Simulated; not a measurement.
System: MoPbO4 (Wulfenite).

```
Mo Pb O
1.0
    -2.71560    2.71560    6.05325
     2.71560   -2.71560    6.05325
     2.71560    2.71560   -6.05325
Mo Pb O
2 2 8
Direct
  0.25000 0.75000 0.50000
  0.50000 0.50000 0.00000
  0.75000 0.25000 0.50000
  0.00000 0.00000 0.00000
  0.03230 0.90410 0.59860
  0.65410 0.55550 0.37180
  0.30550 0.43370 0.40140
  0.18370 0.28230 0.62820
  0.71770 0.34590 0.90140
  0.09590 0.69450 0.12820
  0.44450 0.81630 0.09860
  0.56630 0.96770 0.87180
```

The cell and positions come from the Crystallography Open Database and are kept as given unless a step says otherwise. Spin-orbit coupling is left out unless a run names it.

Gaps computed with an electronic-structure code without a self-energy: r2SCAN 3.01 eV and HSE06 3.77 eV.

Question: Estimate the G0W0@r2SCAN gap with 4×4×4 mesh, 2654 empty bands, screening to 350 eV, hard PAW files.

About 4.34 eV: on its mesh the run moves the gap from 3.06 eV by +1.32 eV, and the mesh misses the edges by 0.04 eV. Among the scalar-relativistic levels given, HSE06 is nearest (−0.57 eV). Bands and cutoff are finite, so the gap is not at the basis limit. The miss can reach some tenths of an eV and take either sign; the mesh is an error of its own. Where an edge is built on 6p states of lead, bismuth or thallium, scalar-relativistic gaps usually stand too wide, by a few tenths to over one eV. The many-body steps are scalar-relativistic: spin-orbit coupling is not in them.

Measured cost of the runs behind these results (MoPbO4, 12 atoms), all on 1 × NVIDIA H100 80GB HBM3 (shared by up to 3 runs) with 4 threads of AMD EPYC 7R13 (Zen 3), shared host:

| run | level | k-mesh | cutoff | empty bands | screening cutoff | frequencies | wall time |
| --- | --- | --- | --- | --- | --- | --- | --- |
| SCF and bands | r2SCAN | 6×6×6 | 500 eV | – | – | – | 5.4 s |
| G0W0 | r2SCAN | 4×4×4 | 1050 eV | 2654 | 350 eV | contour deformation | 14 min |
| SCF and bands | HSE06 | 4×4×4 | 420 eV | – | – | – | 53 s |

[Paths, hosts, dates, memory and timing lines, banners, echoed tables and standing remarks are left out of the program output.]

[Logs are printed without paths, hosts, clocks, repeated set-up lines and the standing remarks that a program may print on its own settings, such as how far it seeks lower states.]

[Runs of the session that timed out or met a known fault of the program may be left out.]

[Cells called generated may have been cut or substituted from an entry of the Crystallography Open Database or the Materials Project.]

[Hosts, paths, dates, database ids (printed as entryN), source tags and the programs' standing remarks are cut or masked in the printed files.]
